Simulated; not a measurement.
# Charge state +1 of Ga_Al in AlN (P6_3mc), part 2 of 2

Wanted: the geometry of Ga_Al at charge +1 in AlN (P6_3mc), and the states that it brings. We take a cell of 72 host atoms with 1 Al taken out and 1 Ga put in.

Plane-wave PAW DFT, r2SCAN; relaxation and single points of a defect supercell at fixed charge in a uniform background.

So far: Set-up; Relaxing the atoms, r2SCAN.

**2. Relaxing the atoms, r2SCAN (continued)**

Level of this step: plane-wave PAW DFT, r2SCAN; relaxation of all atoms of a defect supercell at fixed charge in a uniform background; PAW set soft_1.

The steps of the relaxation:

```csv
step,energy less that of the first step (eV),largest force component (eV/Å)
1,0.0000,2.0512
2,-1.5754,1.0101
3,-2.3244,0.0912
4,-2.3275,0.0172
5,-2.3275,0.0172
```

The atoms that moved most (Å, from the sites as typed, ahead of the random displacement, the mean shift of all atoms taken out):

```csv
atom,dx,dy,dz,length
N40,0.003,0.001,0.062,0.062
N43,0.000,0.045,-0.012,0.047
N11,-0.037,-0.021,-0.012,0.044
N35,0.033,-0.017,-0.012,0.039
Al45,0.002,0.013,0.011,0.017
Al13,-0.012,-0.009,0.007,0.016
Al33,0.001,-0.004,-0.015,0.016
Al9,-0.005,-0.005,-0.014,0.016
```

The largest force component ends at 0.0172 eV/Å, within the tolerance of 0.02 eV/Å. The energy fell by 2.33 eV, counted from the randomly displaced start.

Neighbours of Ga34 at the end:

```csv
atom,distance (Å)
N35,1.929
N11,1.929
N43,1.934
N40,1.963
N36,3.074
Al9,3.081
Al41,3.081
Al13,3.082
Al33,3.082
Al37,3.085
Al45,3.085
Al10,3.113
Al42,3.115
Al2,3.117
Al58,3.118
Al26,3.119
```

**3. Levels and charges at this geometry**

Defect states can disperse in a cell of this size, so the energy is taken again at a 2×2×2 shifted mesh, on the relaxed structure. This run also reports how far each state near the gap is spread, and the spin density at the nuclei.

The sampling is now a 2×2×2 shifted mesh.

Contents of qp1_M1.point/input.yaml:

```yaml
crystal:
  checkpoint: "../qp1_M1.relax.run"
  host: checkpoint
total_charge: 1
basis:
  ecutwfc: 500
  xc_grid: 2
hamiltonian:
  xc: r2scan
  pseudopotentials: { kind: paw, paw: { folder: soft_1 } }
kpoints:
  mp_grid: { grid: [2, 2, 2], shift: [0.5, 0.5, 0.5] }
magnetization:
  spin_polarized: true
  initial_magnetization: 1
  spin_locking: { lock_magnetization: hard }
scf:
  occupations: { method: fermi_dirac, width: 0.01 }
  max_iter: 100
output:
  forces: true
  eigenvalues: true
  charged_corrections:
    epsilon: [4.49, 4.49, 4.72]
    static_epsilon: [8.15, 8.15, 9.65]
    defect_position: [0.444444, 0.555556, 0.499602]
  eigenstates: { localisation: true }
  populations: true
  efg: {}
checkpoint:
  read: "../qp1_M1.relax.run"
  write: "../qp1_M1.point.run"
  compress: false
  write_wavefunctions: false
  write_every: 100000
```

Run with:

```sh
dft run input.yaml --threads 4 --pin off --max-ram 7536MiB --backend cpu --events-out ev --progress --plain --runs-dir out
```

Numbers of over 12 decimals in the logs are rounded to 6 here.

What it wrote:

```text
[...]
crystal.checkpoint: the structure is that of <dir>, a `relax` run, at its step 5: its result, under r2scan at a charge of 1 e; 72 atoms read, 0 with a starting moment; crystal.structure_sha256 for this input is
[...]
Crystal: 72 atoms, lattice volume = 748.907 Å³
Basis set: ecut = 500 eV, 18913 PW (Γ), exchange–correlation on 144×144×150 points (8 copies of the dense FFT grid, shifted against one another)
Bands: 221, of which v1, the nominal top of the filled ones, is band 149 counted from 1 (148 counted from 0)
Symmetry: 1 space group operations
[...]
k-points: 4 of 8 (time reversal used)
[...]
Stability of the state it starts from, as read at its close in the collinear treatment: not read, because the mixer in use, unlike msr1, does not test its closes by its own steps (another_mixer); its run was given moments
Starting moments: Σ|m| = 1 μB on 72 of 72 sites; this step starts from the density that it was given
[...]
SCF iter  10: F=-36680.203723 eV  HF=-36680.203723 eV  |F-HF|=5.54e-9  |Δ(HF+E_count)|=   1.43e-8  Δρ=7.27e-7 (↑7.27e-7 ↓7.20e-7)  dr2=1.04e-8  dr2_τ=1.19e-10  dr2_m=9.72e-11  M=1.000 μB ∫|m|=1.136 μB  ethr=2.08e-11  ⟨swp⟩=3.0  Hψ=4002  notcnv=0
SCF 1 converged in 10 iterations: F = -36680.203723 eV  dr2 = 1.04e-8
[...]
this state was not tested for a lower state beside it, because the mixer in use, unlike msr1, does not test its closes by its own steps (another_mixer; see scf.mixing.algorithm and scf.lower_state_search)
SCF converged after 10 iterations
Magnetization: 1.0000 μB (149.0000 up, 148.0000 down)
Absolute magnetization: 1.1380 μB (∫|ρ↑−ρ↓|, with the PAW one-centre terms)
[...]
Per-site moments (μB) at R_I (Å): [(0.000118074, 0.777116), (0.000128408, 0.776155), (0.018075, 0.776789), [... 69 left out ...]
Free energy (F): -36680.203723 eV
[...]
Internal energy: -36680.202062 eV  (E = F + TS)
E sigma→0 (E₀):  -36680.202893 eV
Entropy (-TS):   -0.001661 eV (-0.023 meV/atom)
Fermi energy:    6.800341 (↑ 9.619606, ↓ 6.794157) eV
[...]
--- Forces (eV/Å), atoms counted from 1 ---
  atom   1  Al     0.05272900    -0.00196808    -0.02523455
  atom   2  Al    -0.01863496     0.04636367    -0.01346873
  [... 8 atoms left out ...]
  atom  11  N      0.00541863    -0.02811533    -0.00591496
  [... 1 atom left out ...]
  atom  13  Al     0.08096242     0.03407462     0.02963003
  [... 20 atoms left out ...]
  atom  34  Ga     0.01330636     0.04549434     0.04373440
  atom  35  N      0.03607768    -0.07135484    -0.01068657
  atom  36  N     -0.05620436     0.01427411     0.00995220
  atom  37  Al     0.02565698     0.01266660     0.00150955
  [... 2 atoms left out ...]
  atom  40  N     -0.07282886    -0.01103302    -0.00021345
  atom  41  Al     0.03286428    -0.01290945     0.00616716
  [... 1 atom left out ...]
  atom  43  N      0.01697532    -0.04535972    -0.00908427
  [... 1 atom left out ...]
  atom  45  Al     0.01811679    -0.02238887    -0.03446338
  [... 27 atoms left out ...]
  max |Σ_I F_I| component: 8.40e-3 eV/Å
--- PAW observables at the nuclei: V_zz in 10²¹ V/m², potentials from the cell's mean, atoms counted from 1 ---
  [... 20 lines on atoms farther from the defect left out ...]
  atom  11  N  V_zz =    +1.836623   η = 0.4464   by run symmetry: allowed
            electrostatic potential = -516.453380 V   contact ρ = 1411.353368 e/Å³   contact ρ_s (e/Å³): all electrons +0.028480, valence +0.077214
  [... 2 lines on atoms farther from the defect left out ...]
  atom  13  Al V_zz =    +0.734445   η = 0.2128   by run symmetry: allowed
[...]
atom  34  Ga V_zz =    +2.649783   η = 0.0858   by run symmetry: allowed
[...]
atom  35  N  V_zz =    +1.899536   η = 0.4698   by run symmetry: allowed
[...]
atom  36  N  V_zz =    +0.364900   η = 0.0468   by run symmetry: allowed
[...]
atom  37  Al V_zz =    +0.707557   η = 0.1287   by run symmetry: allowed
[...]
atom  40  N  V_zz =    +2.887347   η = 0.0116   by run symmetry: allowed
[...]
atom  41  Al V_zz =    +0.748437   η = 0.1584   by run symmetry: allowed
[...]
atom  43  N  V_zz =    +1.875904   η = 0.4354   by run symmetry: allowed
[...]
atom  45  Al V_zz =    +0.655631   η = 0.0930   by run symmetry: allowed
[...]
F Makov-Payne    = n/a  (the rows are of the electrons' constant alone; dft place-levels tells what screens the charge)
[...]
--- Band table (eV; the first three rows and the last of 8) ---
[...]
[... further k-points left out ...]
--- Löwdin populations: 72 sites ---
  site symbol       q [e]    m [muB]
     0     Al      1.8549    -0.0036
     1     Al      1.8523    -0.0037
  [... 8 atoms left out ...]
    10      N      5.9880     0.0459
  [... 1 atom left out ...]
    12     Al      1.8519    -0.0052
  [... 20 atoms left out ...]
    33     Ga     12.1533    -0.0056
    34      N      5.9858     0.0501
    35      N      6.0500     0.0306
    36     Al      1.8517    -0.0053
  [... 2 atoms left out ...]
    39      N      5.9824     0.0714
    40     Al      1.8515    -0.0041
  [... 1 atom left out ...]
    42      N      5.9874     0.0478
  [... 1 atom left out ...]
    44     Al      1.8514    -0.0051
  [... 27 atoms left out ...]
  spilling = 0.007869 (of n_electrons = 297.000000)
```

The job ended after 3.4 min (4 threads of Arm Neoverse V1, shared host; peak memory 4.7 GiB; 13 min of CPU time).

Under r2SCAN at a 2×2×2 shifted mesh the largest force component on this structure is 0.08 eV/Å.

From eigenstates.tsv, first k-point; energies on the run's zero. The participation number counts the atoms that a state is spread over, of 72; bands count from 0.

```csv
spin,band,energy (eV),occupation,participation,largest share on,share
down,142,6.361,1.00,44.0,N39,0.04
down,143,6.434,1.00,42.4,N35,0.05
down,144,6.444,1.00,43.1,N43,0.04
down,145,6.631,1.00,45.5,N35,0.04
down,146,6.673,1.00,38.1,N27,0.04
down,147,6.697,1.00,36.0,N4,0.05
down,148,6.830,0.03,40.5,N40,0.06
down,149,12.924,0.00,62.4,Ga34,0.04
down,150,12.982,0.00,69.5,Al41,0.02
down,151,13.071,0.00,66.1,Ga34,0.02
down,152,13.255,0.00,67.1,Al22,0.02
up,143,6.403,1.00,42.5,N35,0.05
up,144,6.412,1.00,43.3,N43,0.04
up,145,6.589,1.00,42.2,N59,0.04
up,146,6.604,1.00,42.4,N35,0.05
up,147,6.611,1.00,39.1,N40,0.04
up,148,6.738,1.00,45.5,N40,0.04
up,149,12.915,0.00,60.6,Ga34,0.05
up,150,12.977,0.00,69.5,Al41,0.02
up,151,13.050,0.00,66.1,N11,0.02
up,152,13.244,0.00,66.6,Al22,0.03
up,153,13.280,0.00,66.1,Al57,0.03
```

Under r2SCAN at the first k-point of a 2×2×2 shifted mesh, the highest filled state is spin up, spread over 46 of 72 atoms, and the lowest empty one, 0.09 eV above it, is spin down, spread over 41 of 72 atoms.

Valence electrons by atom (Löwdin), nearest atoms first, with the excess over far atoms of the same element, which can also hold differences between inequivalent host sites (the log counts sites from 0):

```csv
atom,distance from the centre (Å),electrons,excess
Ga34,0.01,12.153,-
N35,1.93,5.986,-0.067
N43,1.93,5.987,-0.065
N11,1.94,5.988,-0.065
N40,1.96,5.982,-0.071
N36,3.08,6.050,-0.003
Al37,3.08,1.852,-0.003
Al45,3.08,1.851,-0.003
```

The largest moments in the atoms' spheres: N40 0.05, N35 0.04, N43 0.03, N11 0.03, N39 0.03, N15 0.03 μB.

Isotropic hyperfine couplings from the contact spin densities (Fermi contact term with core polarisation, no dipolar part), the largest:

```csv
atom,isotope,distance from the centre (Å),contact spin density (e/Å³),A (MHz)
Ga34,69Ga,0.01,-0.338,-53.9
Al37,27Al,3.08,-0.0495,-8.6
Al13,27Al,3.08,-0.0491,-8.5
Al45,27Al,3.08,-0.0480,-8.3
Al33,27Al,3.08,-0.0446,-7.7
Al41,27Al,3.08,-0.0431,-7.4
Al9,27Al,3.09,-0.0422,-7.3
Al38,27Al,4.97,-0.0407,-7.0
Al10,27Al,3.12,-0.0401,-6.9
Al58,27Al,3.11,-0.0400,-6.9
```

From the caveats of place-levels on the r2SCAN run of this state at a 2×2×2 shifted mesh, each cut to its opening words:

- charge +1 (1 μB): it parts from the run at its places by a charge that spreads by about 4.2 Å along one vector (1.7 Å or more is wide), by its potential at epsilon [4.49, 4.49, [...]
- charge +1 (1 μB): a band-filling correction moves a carrier to the host's band edge, which changes its energy by -0.331 eV
- charge +1 (1 μB): flagged: stability check not made

**4. Summary of results**

* charge: +1
* total moment: 1.00 μB, locked in the input
* energy gained in the first finished relaxation of this state as set up: 2.33 eV, from the randomly displaced start
* largest displacement from the ideal sites: 0.06 Å
* neighbours of Ga34: N 1.93, N 1.93, N 1.93, N 1.96, N 3.07, Al 3.08, Al 3.08, Al 3.08, Al 3.08, Al 3.08, Al 3.09, Al 3.11, Al 3.11, Al 3.12 Å
* move of Ga34 off its site: 0.00 Å
* highest filled state at the first k-point: spin up, spread over 46 of 72 atoms
* lowest empty state at the first k-point: 0.09 eV above it, spin down, spread over 41 of 72 atoms
* largest moment in an atom's sphere: 0.05 μB on N40

What this shows: At charge +1 the cell relaxes by 2.33 eV from its start (a figure that depends in part on that start) in its first finished relaxation; after the last one (r2SCAN) atoms stand up to 0.06 Å from the ideal sites; at the first k-point the highest filled state is spread over 46 of 72 atoms and the lowest empty one lies 0.09 eV above it. place-levels (r2SCAN) holds charge +1 at 1 μB, and puts (+1/0) at -0.01 eV (with band filling) above the valence top, with a gap of 4.88 eV. The energy fell by 2.328 eV from the randomly displaced start; against the sites as typed, N40 ends farthest off, by 0.06 Å, once the mean shift is taken out. Against a neutral run at the same places, place-levels reads the difference in charge as wide (4.22 Å where it is widest against the cell, wide from 1.72 Å); the carrier so read can be that of either run. Under r2SCAN at a 2×2×2 shifted mesh, the place-levels run that reads this state adds a band-filling term of -0.33 eV, which it does where it finds carriers beyond a band edge of the host. Under r2SCAN the spin or a carrier reads as spread out; as far as it is, those hyperfine couplings shrink as the cell grows and aren't those of a centre alone. What this leaves open: r2SCAN makes the gap too small and tends to spread out bound carriers.

[Logs are printed without paths, hosts, clocks, repeated set-up lines and the standing remarks that a program may print on its own settings, such as how far it seeks lower states.]

[Hosts, paths, dates, database ids (printed as entryN), source tags and the programs' standing remarks are cut or masked in the printed files.]

[A defect's name tells the site on which it was built; relaxed atoms can leave that site.]

[For some hosts the program warned that the k-mesh of the response run may be too coarse for force constants and the static dielectric constant; such warnings are not shown here.]
